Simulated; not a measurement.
# Relaxing R-3 (COD entry) BaTiB2O6, displaced supercell (120 atoms)

Wanted: the relaxed structure of R-3 (COD entry) BaTiB2O6, displaced supercell (120 atoms) and its electronic structure.

Program: an electronic-structure code. Level of theory: Kohn-Sham DFT, PBE, PAW (set soft_2), plane waves. Results are calculated unless marked as measured.

## Step 1: Starting point

The cell holds 120 atoms: 12 Ba, 12 Ti, 24 B and 72 O. Its edges and angles: a = 10.041 Å, b = 10.085 Å, c = 16.384 Å, α = 90.0°, β = 90.0°, γ = 120.4°. It derives from BaTiB2O6 (R-3, COD entry), repeated 2×2×1. R-3 (COD entry) BaTiB2O6 (cell 5.021, 5.021, 16.38, 90, 90, 120), 2 x 2 x 1 conventional cells, xy shear strain -1 %; every coordinate displaced by a Gaussian of 0.03 Å.

Before any run, some limits are plain. Only the Γ point is sampled, in a cell whose shortest periodic width is 9 Å. No spin–orbit coupling is included, so levels derived from the heavy atoms are approximate.

## Step 2: Single point at the start

The forces at the start show how far the geometry lies from a minimum of this functional.

input.yaml reads:

```yaml
crystal:
  lattice:
    - [10.041, -0.0502, 0.0]
    - [-5.06398, 8.72086, 0.0]
    - [0.0, 0.0, 16.3844]
  atoms:
    - { symbol: Ba, position: [0.99904, 0.0017, 0.99949] }
    - { symbol: Ba, position: [0.33048, 0.1628, 0.33367] }
    - { symbol: Ba, position: [0.17168, 0.33599, 0.66781] }
    - { symbol: Ti, position: [0.16829, 0.33433, 0.16332] }
    - { symbol: Ti, position: [0.5022, 0.9994, 0.49926] }
    - { symbol: Ti, position: [0.33218, 0.1672, 0.83365] }
    - { symbol: B, position: [0.00061, 0.00057, 0.23553] }
    - { symbol: B, position: [0.33484, 0.16632, 0.56772] }
    - { symbol: B, position: [0.16503, 0.33363, 0.89918] }
    - { symbol: B, position: [0.99479, 0.99404, 0.7659] }
    - { symbol: B, position: [0.32932, 0.16687, 0.10212] }
    - { symbol: B, position: [0.16767, 0.33453, 0.43069] }
    - { symbol: O, position: [0.06168, 0.15703, 0.23656] }
    - { symbol: O, position: [0.34619, 0.40365, 0.23684] }
    - { symbol: O, position: [0.09173, 0.43074, 0.23787] }
    - { symbol: O, position: [0.39427, 0.31858, 0.5707] }
    - { symbol: O, position: [0.17803, 0.07759, 0.57011] }
    - { symbol: O, position: [0.43383, 0.10698, 0.56758] }
    - { symbol: O, position: [0.22262, 0.48389, 0.90617] }
    - { symbol: O, position: [0.00506, 0.23363, 0.90752] }
    - { symbol: O, position: [0.25316, 0.26557, 0.90146] }
    - { symbol: O, position: [0.43646, 0.34986, 0.76194] }
    - { symbol: O, position: [0.15666, 0.09201, 0.76502] }
    - { symbol: O, position: [0.4145, 0.06809, 0.76179] }
    - { symbol: O, position: [0.27338, 0.01046, 0.09569] }
    - { symbol: O, position: [0.4831, 0.25241, 0.10087] }
    - { symbol: O, position: [0.24311, 0.23023, 0.09425] }
    - { symbol: O, position: [0.10271, 0.17332, 0.42971] }
    - { symbol: O, position: [0.32268, 0.42361, 0.42548] }
    - { symbol: O, position: [0.07497, 0.39637, 0.42712] }
    - { symbol: Ba, position: [0.99824, 0.50051, 0.99661] }
    - { symbol: Ba, position: [0.33549, 0.66594, 0.3344] }
    - { symbol: Ba, position: [0.17097, 0.83566, 0.66709] }
    - { symbol: Ti, position: [0.16772, 0.83328, 0.16329] }
    - { symbol: Ti, position: [0.49462, 0.49975, 0.50005] }
    - { symbol: Ti, position: [0.32842, 0.66398, 0.83346] }
    - { symbol: B, position: [0.99995, 0.49273, 0.23387] }
    - { symbol: B, position: [0.3325, 0.66449, 0.56812] }
    - { symbol: B, position: [0.16606, 0.82731, 0.90004] }
    - { symbol: B, position: [0.99728, 0.49924, 0.76295] }
    - { symbol: B, position: [0.32727, 0.6687, 0.0986] }
    - { symbol: B, position: [0.16434, 0.82879, 0.43299] }
    - { symbol: O, position: [0.06092, 0.65559, 0.23629] }
    - { symbol: O, position: [0.3429, 0.91025, 0.23752] }
    - { symbol: O, position: [0.09577, 0.93716, 0.23477] }
    - { symbol: O, position: [0.39333, 0.8204, 0.56906] }
    - { symbol: O, position: [0.17552, 0.57037, 0.56853] }
    - { symbol: O, position: [0.43195, 0.60567, 0.57074] }
    - { symbol: O, position: [0.23334, 0.99365, 0.90202] }
    - { symbol: O, position: [0.01137, 0.74084, 0.90268] }
    - { symbol: O, position: [0.25621, 0.76918, 0.90333] }
    - { symbol: O, position: [0.43456, 0.8472, 0.76655] }
    - { symbol: O, position: [0.154, 0.5935, 0.76181] }
    - { symbol: O, position: [0.40186, 0.56181, 0.76087] }
    - { symbol: O, position: [0.26521, 0.5083, 0.10116] }
    - { symbol: O, position: [0.49176, 0.76057, 0.098] }
    - { symbol: O, position: [0.23644, 0.72992, 0.09534] }
    - { symbol: O, position: [0.10086, 0.67488, 0.42722] }
    - { symbol: O, position: [0.321, 0.92842, 0.428] }
    - { symbol: O, position: [0.06915, 0.89235, 0.4318] }
    - { symbol: Ba, position: [0.49825, 0.9983, 0.99985] }
    - { symbol: Ba, position: [0.83433, 0.166, 0.33621] }
    - { symbol: Ba, position: [0.66404, 0.3366, 0.66809] }
    - { symbol: Ti, position: [0.66971, 0.34047, 0.16543] }
    - { symbol: Ti, position: [0.00447, 0.00395, 0.4991] }
    - { symbol: Ti, position: [0.83858, 0.16907, 0.8339] }
    - { symbol: B, position: [0.4989, 0.00135, 0.23466] }
    - { symbol: B, position: [0.83297, 0.1677, 0.56886] }
    - { symbol: B, position: [0.66143, 0.32586, 0.90009] }
    - { symbol: B, position: [0.50427, 0.99733, 0.76398] }
    - { symbol: B, position: [0.83353, 0.16221, 0.09787] }
    - { symbol: B, position: [0.66703, 0.33127, 0.43183] }
    - { symbol: O, position: [0.56491, 0.1585, 0.23955] }
    - { symbol: O, position: [0.84211, 0.40698, 0.23646] }
    - { symbol: O, position: [0.59234, 0.43456, 0.23761] }
    - { symbol: O, position: [0.89532, 0.32261, 0.5693] }
    - { symbol: O, position: [0.67298, 0.0693, 0.56885] }
    - { symbol: O, position: [0.92169, 0.09296, 0.56856] }
    [... 36 atom lines left out ...]
    - { symbol: O, position: [0.76992, 0.50747, 0.09739] }
    - { symbol: O, position: [0.99431, 0.75976, 0.09865] }
    - { symbol: O, position: [0.74416, 0.73779, 0.09792] }
    - { symbol: O, position: [0.60596, 0.67435, 0.43012] }
    - { symbol: O, position: [0.82763, 0.93219, 0.43369] }
    - { symbol: O, position: [0.57417, 0.89575, 0.43359] }
kpoints:
  mp_grid: { grid: [1, 1, 1] }
hamiltonian:
  xc: pbe
scf:
  occupations: { method: fixed }
output:
  forces: true
  stress: true
  populations: true
  dos:
    method: { smearing: { sigma: 0.15 } }
    de: 0.1
    projected: { site_lists: { B: [B], Ba: [Ba], O: [O], Ti: [Ti] } }
  eigenvalues: true
```

Launch:

```bash
$ dft run input.yaml --threads 4 --pin off --max-ram 8192MiB --backend cpu --events-out ev --progress --plain --runs-dir out
```

Numbers of over 12 decimals in the logs are rounded to 6 here.

The log of the run:

```text
Engine: dft, aarch64-unknown-linux-gnu
Pseudopotentials: kind: paw
Pseudopotential: Ba, paw, valence charge 10, recommended cutoff 420 eV (normal), Ba.paw
Pseudopotential: Ti, paw, valence charge 12, recommended cutoff 420 eV (normal), Ti.paw
Pseudopotential: B, paw, valence charge 3, recommended cutoff 420 eV (normal), B.paw
Pseudopotential: O, paw, valence charge 6, recommended cutoff 420 eV (normal), O.paw
[... 5 lines on functional and potentials left out ...]
Crystal: 120 atoms, lattice volume = 1430.554 Å³
Basis set: ecut = 420 eV, 27917 PW (Γ), exchange–correlation on 144×144×240 points (8 copies of the dense FFT grid, shifted against one another)
Bands: 504, of which v1, the nominal top of the filled ones, is band 384 counted from 1 (383 counted from 0)
Symmetry: 1 space group operations
Space group: P1 (ITA 1), of the structure as read, at distance tolerance 1.1e-4 Å
k-points: 1
[... 9 lines on functional and potentials left out ...]
Initial density: superposition of atomic densities (neutral atoms: chi_scale 0, normalization atom), corrected by the library's trained network
Initial wavefunctions: pseudopotential atomic-orbital guess
Functional: x = pbe(κ = 0.804, μ = 0.219515), c = pbe(β = 0.066725)
SCF iter   1: F=—  HF=-146140.458695 eV  |F-HF|=—  |Δ(HF+E_count)|=         —  Δρ=3.68e-3  dr2=2.27e-1  ethr=1.77e-3  ⟨swp⟩=5.0  Hψ=1786  notcnv=0  defer=116
preconditioner: auto → Resta (q_TF=auto, 2.460 Å⁻¹)  ε∞=4.7  [insulator: Δε(μ)=1.900 eV  Ē_g=13.108 eV  n_scr=368 (ndim 8)  ℏωp=25.1 eV  f_vac=0.035  ε∞_Penn≈4.7]
SCF iter   2: F=—  HF=-146140.443481 eV  |F-HF|=—  |Δ(HF+E_count)|=   1.52e-2  Δρ=1.99e-3  dr2=4.02e-2  ethr=2.96e-5  ⟨swp⟩=3.0  Hψ=969  notcnv=0  defer=118
SCF iter   3: F=—  HF=-146140.443203 eV  |F-HF|=—  |Δ(HF+E_count)|=   2.78e-4  Δρ=8.82e-4  dr2=1.08e-2  ethr=5.24e-6  ⟨swp⟩=3.0  Hψ=777  notcnv=0  defer=118
SCF iter   4: F=—  HF=-146140.446429 eV  |F-HF|=—  |Δ(HF+E_count)|=   3.23e-3  Δρ=3.03e-4  dr2=2.04e-3  ethr=1.41e-6  ⟨swp⟩=2.0  Hψ=642  notcnv=0  defer=118
SCF iter   5: F=—  HF=-146140.446284 eV  |F-HF|=—  |Δ(HF+E_count)|=   1.45e-4  Δρ=1.24e-4  dr2=3.68e-4  ethr=2.65e-7  ⟨swp⟩=2.0  Hψ=774  notcnv=0  defer=118
SCF iter   6: F=—  HF=-146140.446301 eV  |F-HF|=—  |Δ(HF+E_count)|=   1.70e-5  Δρ=5.85e-5  dr2=5.96e-5  ethr=4.80e-8  ⟨swp⟩=2.0  Hψ=774  notcnv=0  defer=117
SCF iter   7: F=—  HF=-146140.445652 eV  |F-HF|=—  |Δ(HF+E_count)|=   6.48e-4  Δρ=2.63e-5  dr2=9.14e-6  ethr=7.76e-9  ⟨swp⟩=2.0  Hψ=885  notcnv=0  defer=116
SCF iter   8: F=—  HF=-146140.445655 eV  |F-HF|=—  |Δ(HF+E_count)|=   2.61e-6  Δρ=1.14e-5  dr2=1.61e-6  ethr=1.19e-9  ⟨swp⟩=2.0  Hψ=772  notcnv=0  defer=116
SCF iter   9: F=—  HF=-146140.445656 eV  |F-HF|=—  |Δ(HF+E_count)|=   4.55e-7  Δρ=3.48e-6  dr2=1.40e-7  ethr=2.10e-10  ⟨swp⟩=2.0  Hψ=772  notcnv=0  defer=116
SCF iter  10: F=-146140.445656 eV  HF=-146140.445656 eV  |F-HF|=1.62e-8  |Δ(HF+E_count)|=   1.59e-7  Δρ=1.78e-6  dr2=4.19e-8  ethr=1.30e-11  ⟨swp⟩=19.0  Hψ=4243  notcnv=0
SCF 1 converged in 10 iterations: F = -146140.445656 eV  dr2 = 4.19e-8
  greatest PAW one-centre occupation: 0.999 electrons in one spin orbital (limit 2), on the Ti atom at site 64 (counted from 0), in its partial waves of l = 0
SCF converged after 10 iterations
Free energy (F): -146140.445656 eV
Harris-Foulkes:  -146140.445656 eV  (|F-HF|=1.62e-8)
Internal energy: -146140.445656 eV  (E = F + TS)
E sigma→0 (E₀):  -146140.445656 eV
Fermi energy:    7.422148 eV
--- Per-component energies (eV) ---
  E_band       = -3832.019851
  E_kinetic    = 19246.090664
  E_local      = -48782.986664  (includes V_loc(G=0)·N_el)
  E_nonlocal   = 4459.380978
  E_hartree    = 18594.639313
  E_xc         = -9310.626131
  E_vxc        = -10835.829185  (∫ρ·V_xc dr)
  E_paw        = -88556.326882  (= ΣΔE_a)
  E_vpaw       = -5108.140710  (= ΣTr[D̂ρ^β])
  E_aug_tail   = 0.183454  (compensation charges beyond the density's cutoff)
  E_ewald      = -41790.800387
  E_smearing   = -0.000000  (= −TS)
  E_closure    = -0.000000  (closes the sum)
  Σ components = -146140.445656   (vs F -146140.445656, Δ=0.00e0)
--- Forces (eV/Å), atoms counted from 1 ---
  atom   1  Ba     0.10756087    -0.08788471    -0.13825627
  atom   2  Ba     0.36080747     0.01956006    -0.18234043
  atom   3  Ba    -0.10587125    -0.49731940    -0.22591278
  atom   4  Ti     0.15693711    -0.79191525     1.77797795
  atom   5  Ti    -0.61879075     0.18079021    -0.54763735
  atom   6  Ti     0.21115010    -1.26927577    -0.81188461
  atom   7  B      0.45820032     0.20702969    -0.74776819
  atom   8  B      0.84149754    -1.20154005    -0.35092910
  atom   9  B     -0.12923957    -2.27020240     0.72970353
  atom  10  B      0.20724242     1.35888039    -0.08655772
  atom  11  B      1.76990766    -1.49756415    -0.40378680
  atom  12  B     -0.34012020    -1.59950324    -0.12338472
  atom  13  O      0.24666006    -0.47886580     0.40747677
  atom  14  O     -1.26357287    -0.78703636     0.07370294
[...]
atom 119  O     -1.83654414    -1.56287605    -1.21939152
  atom 120  O      1.63641299    -1.49271537    -0.84862579
  max |Σ_I F_I| component: 3.80e-5 eV/Å
--- Stress (GPa, compression-positive) ---
        7.749261       1.625691       0.159868
        1.625660       7.756437       0.235662
        0.159872       0.235663       5.237201
  P = ⅓ Tr σ = 6.9143 GPa (69.143 kbar)
--- Band table (eV) ---
  k-point 0: bands = ["-50.6700", "-50.2347", "-50.1517", "-50.0697", [... 488 levels ...], "14.4976", "14.5802", "14.5901", "14.6051", "14.7126", "14.7693", "14.8380", "14.8578", "14.9082", "14.9300", "14.9758", "15.0074"]
--- Löwdin populations: 120 sites ---
  site symbol       q [e]
     0     Ba      8.1472
     1     Ba      8.1485
     2     Ba      8.1479
[...]
119      O      6.6199
  spilling = 0.007684 (of n_electrons = 768.000000)
```

Wall time 36 s (4 threads of Arm Neoverse V2, shared host); peak memory 2.3 GiB; 2.4 min of CPU time.

The run gave:

```yaml
free_energy: -146140.4457 eV
free_energy_per_atom: -1217.8370 eV/atom
scf_cycles: 10
pressure: 6.914 GPa
r_m_s_force_component: 1.112 eV/Å
longest_force: 5.49 eV/Å
fermi_energy: 7.422 eV
spacing_of_highest_filled_and_lowest_empty_level: 1.585 eV
spilling_of_the_projection: 0.007684
```

The r.m.s. force component of 1.1 eV/Å and the pressure of 6.9 GPa set the starting point.

Length of the force by element:

```csv
element,coordination,atoms,mean length of the force (eV/Å),spread,least,most
B,all,24,2.13,1.11,0.529,4.93
Ba,all,12,0.408,0.138,0.0977,0.575
O,all,72,1.59,1.03,0.207,5.49
Ti,all,12,1.77,0.786,0.746,3.04
```

## Step 3: Relaxation

With the cell held, the atoms are moved downhill towards a nearby minimum.

input.yaml, the sections that differ from step 2:

```yaml
output:
  forces: true
relax:
  f_tol: 0.05
  max_steps: 200
# crystal, kpoints, hamiltonian, scf: as in step 2
```

The log of the run:

```text
[...]
Crystal: 120 atoms, lattice volume = 1430.554 Å³
Basis set: ecut = 420 eV, 27917 PW (Γ), exchange–correlation on 144×144×240 points (8 copies of the dense FFT grid, shifted against one another)
Bands: 504, of which v1, the nominal top of the filled ones, is band 384 counted from 1 (383 counted from 0)
Symmetry: 1 space group operations
[...]
k-points: 1
[...]
SCF iter   1: F=—  HF=-146140.460671 eV  |F-HF|=—  |Δ(HF+E_count)|=         —  Δρ=3.74e-3  dr2=2.32e-1  ethr=1.77e-3  ⟨swp⟩=5.0  Hψ=1573  notcnv=0  defer=116
[...]
SCF iter   7: F=-146140.445651 eV  HF=-146140.445652 eV  |F-HF|=1.29e-6  |Δ(HF+E_count)|=   7.64e-6  Δρ=2.70e-5  dr2=1.02e-5  ethr=8.14e-9  ⟨swp⟩=4.0  Hψ=1604  notcnv=0
SCF 1 converged in 7 iterations: F = -146140.445651 eV  dr2 = 1.02e-5
[...]
relax step   1: F+E_penalty+E_count = -146140.44565110 eV  Δ(F+E_penalty+E_count) = +0.000e0 eV  max|allowed force component| = 4.447e0 eV/Å  Δτ_max = 0.0000 Å  (7 SCF iters, dr2 threshold 6.25e-5 eV, accepted)
[...]
relax step   2: F+E_penalty+E_count = -146143.50089169 eV  Δ(F+E_penalty+E_count) = -3.055e0 eV  max|allowed force component| = 2.062e0 eV/Å  Δτ_max = 0.1978 Å  (8 SCF iters, dr2 threshold 1.00e-4 eV, accepted)
[...]
relax step   3: F+E_penalty+E_count = -146145.27805663 eV  Δ(F+E_penalty+E_count) = -1.777e0 eV  max|allowed force component| = 8.567e-1 eV/Å  Δτ_max = 0.2000 Å  (8 SCF iters, dr2 threshold 1.00e-4 eV, accepted)
relax step   4: F+E_penalty+E_count = -146145.13570585 eV  Δ(F+E_penalty+E_count) = +1.424e-1 eV  max|allowed force component| = 3.816e-1 eV/Å  Δτ_max = 0.2000 Å  (8 SCF iters, dr2 threshold 1.00e-4 eV, rejected (line search))
relax step   5: F+E_penalty+E_count = -146145.50313491 eV  Δ(F+E_penalty+E_count) = -2.251e-1 eV  max|allowed force component| = 4.388e-1 eV/Å  Δτ_max = 0.0728 Å  (11 SCF iters, accepted)
relax step   6: F+E_penalty+E_count = -146145.56729349 eV  Δ(F+E_penalty+E_count) = -6.416e-2 eV  max|allowed force component| = 2.883e-2 eV/Å  Δτ_max = 0.0476 Å  (6 SCF iters, dr2 threshold 3.32e-5 eV, accepted)
[...]
relax step   7: F+E_penalty+E_count = -146145.56730051 eV  Δ(F+E_penalty+E_count) = -7.016e-6 eV  max|allowed force component| = 2.848e-2 eV/Å  Δτ_max = 0.0000 Å  (5 SCF iters, accepted)
SCF converged after 5 iterations
Free energy (F): -146145.567301 eV
[...]
Internal energy: -146145.567301 eV  (E = F + TS)
E sigma→0 (E₀):  -146145.567301 eV
Fermi energy:    6.644274 eV
[...]
--- Forces (eV/Å), atoms counted from 1 ---
  atom   1  Ba    -0.00316839    -0.00357035     0.00253341
  atom   2  Ba    -0.00145641     0.00469509     0.01162353
  atom   3  Ba    -0.00105168     0.00485750    -0.00617851
  atom   4  Ti    -0.01504015     0.01522840     0.00123831
  atom   5  Ti     0.00255503     0.02847587     0.00457043
  atom   6  Ti     0.00601110     0.00001862     0.00508073
  atom   7  B     -0.00885588    -0.00529124    -0.00455922
  atom   8  B     -0.00622698     0.00700004    -0.00073026
  atom   9  B     -0.01461808    -0.00445624    -0.00916187
  atom  10  B     -0.01276211     0.00026096     0.01335371
  atom  11  B     -0.00236298     0.00064519     0.01436395
  atom  12  B      0.00495926     0.00584787     0.00557763
  atom  13  O      0.00487151    -0.00593108     0.00206384
  atom  14  O     -0.00495623    -0.00694558     0.00900361
[...]
atom 119  O     -0.00445341    -0.01079965    -0.00631234
  atom 120  O      0.00462199    -0.00244282    -0.00139029
  max |Σ_I F_I| component: 4.85e-5 eV/Å
--- Relaxed structure (7 steps of the walk, 6 accepted, 0 SCFs on fresh bases) ---
  F+E_penalty+E_count = -146145.56730051 eV   max|allowed force component| = 2.848e-2 eV/Å
  atoms:
    - { symbol: Ba, position: [0.998857, -0.000823572, 0.999569] }
    - { symbol: Ba, position: [0.333324, 0.165939, 0.332610] }
    - { symbol: Ba, position: [0.166040, 0.332416, 0.666399] }
    - { symbol: Ti, position: [0.166417, 0.332441, 0.166601] }
[...]
- { symbol: O, position: [0.561542, 0.881937, 0.429411] }
```

Wall time 2 min (4 threads); peak memory 2.1 GiB.

Relaxation path:

```
step  energy less that of the first step (eV)  largest force component (eV/Å)
   1                                   0.0000                          4.4473
   2                                  -3.0552                          2.0622
   3                                  -4.8324                          0.8567
   4                                  -4.6901                          0.3816
   5                                  -5.0575                          0.4388
   6                                  -5.1216                          0.0288
   7                                  -5.1217                          0.0285
```

Relaxation step 4 was tried and not accepted.

The atoms that moved most (Å):

```csv
atom,dx,dy,dz,length
O78,0.040,0.221,0.019,0.225
O24,-0.112,-0.176,0.029,0.211
O117,-0.060,-0.197,-0.039,0.210
O26,-0.061,0.178,-0.077,0.203
O106,-0.199,-0.005,0.039,0.203
O55,0.169,0.028,-0.080,0.189
O29,-0.092,0.149,0.067,0.188
O44,0.105,-0.152,-0.016,0.186
```

The relaxation changed the energy by -42.7 meV/atom, and atoms moved by 0.12 Å r.m.s., 0.23 Å at most.

## Step 4: Distances and neighbours after relaxation

Density 4.22 g/cm³, 11.92 Å³ an atom.

Pair distribution functions g(r), in bins of 0.2 Å:

| r (Å) | total | O-O | O-B | O-Ba | O-Ti | B-B | B-Ba |
| --- | --- | --- | --- | --- | --- | --- | --- |
| 1.30 | 3.01 | 0.00 | 12.55 | 0.00 | 0.00 | 0.00 | 0.00 |
| 1.50 | 0.00 | 0.00 | 0.00 | 0.00 | 0.00 | 0.00 | 0.00 |
| 1.70 | 0.00 | 0.00 | 0.00 | 0.00 | 0.00 | 0.00 | 0.00 |
| 1.90 | 1.47 | 0.00 | 0.00 | 0.00 | 12.20 | 0.00 | 0.00 |
| 2.10 | 0.00 | 0.00 | 0.00 | 0.00 | 0.00 | 0.00 | 0.00 |
| 2.30 | 1.01 | 2.81 | 0.00 | 0.00 | 0.00 | 0.00 | 0.00 |
| 2.50 | 0.00 | 0.00 | 0.00 | 0.00 | 0.00 | 0.00 | 0.00 |
| 2.70 | 2.08 | 3.65 | 0.00 | 6.40 | 0.00 | 0.00 | 0.00 |
| 2.90 | 0.18 | 0.50 | 0.00 | 0.00 | 0.00 | 0.00 | 0.00 |
| 3.10 | 1.26 | 0.04 | 2.33 | 0.79 | 0.00 | 0.00 | 0.00 |
| 3.30 | 1.51 | 1.46 | 0.03 | 3.80 | 0.00 | 0.00 | 12.87 |
| 3.50 | 0.73 | 0.00 | 3.06 | 0.00 | 0.00 | 0.00 | 0.00 |
| 3.70 | 1.18 | 0.00 | 2.32 | 0.00 | 3.37 | 5.35 | 0.00 |
| 3.90 | 1.44 | 2.64 | 0.00 | 0.00 | 0.00 | 0.00 | 3.24 |
| 4.10 | 1.20 | 0.53 | 1.41 | 2.79 | 2.79 | 0.00 | 0.00 |
| 4.30 | 0.86 | 1.72 | 0.00 | 0.00 | 0.00 | 3.73 | 0.00 |
| 4.50 | 0.81 | 0.69 | 0.00 | 2.31 | 2.31 | 0.00 | 0.00 |
| 4.70 | 0.46 | 0.06 | 0.75 | 2.12 | 0.00 | 0.00 | 0.00 |
| 4.90 | 1.14 | 1.08 | 2.75 | 0.00 | 0.00 | 1.20 | 0.00 |
| 5.10 | 1.45 | 1.48 | 1.40 | 0.00 | 1.82 | 4.46 | 0.00 |
| 5.30 | 0.36 | 0.56 | 0.00 | 1.30 | 0.00 | 0.00 | 0.00 |
| 5.50 | 0.99 | 2.09 | 0.79 | 0.34 | 0.00 | 0.00 | 0.00 |
| 5.70 | 0.77 | 0.18 | 0.72 | 1.49 | 2.95 | 0.00 | 0.00 |
| 5.90 | 1.06 | 1.03 | 1.37 | 0.00 | 1.34 | 0.00 | 0.78 |
| 6.10 | 1.48 | 1.99 | 1.27 | 0.00 | 0.00 | 4.46 | 3.15 |
| 6.30 | 1.03 | 0.62 | 0.94 | 1.21 | 0.39 | 1.12 | 7.15 |
| 6.50 | 1.04 | 1.14 | 0.77 | 1.10 | 1.88 | 0.00 | 0.00 |
| 6.70 | 1.09 | 0.42 | 0.99 | 2.11 | 1.07 | 1.61 | 0.00 |

[end of part 1 of 2]

[Logs are printed without paths, hosts, clocks, repeated set-up lines and the standing remarks that a program may print on its own settings, such as how far it seeks lower states.]

[Hosts, paths, dates, database ids (printed as entryN), source tags and the programs' standing remarks are cut or masked in the printed files.]
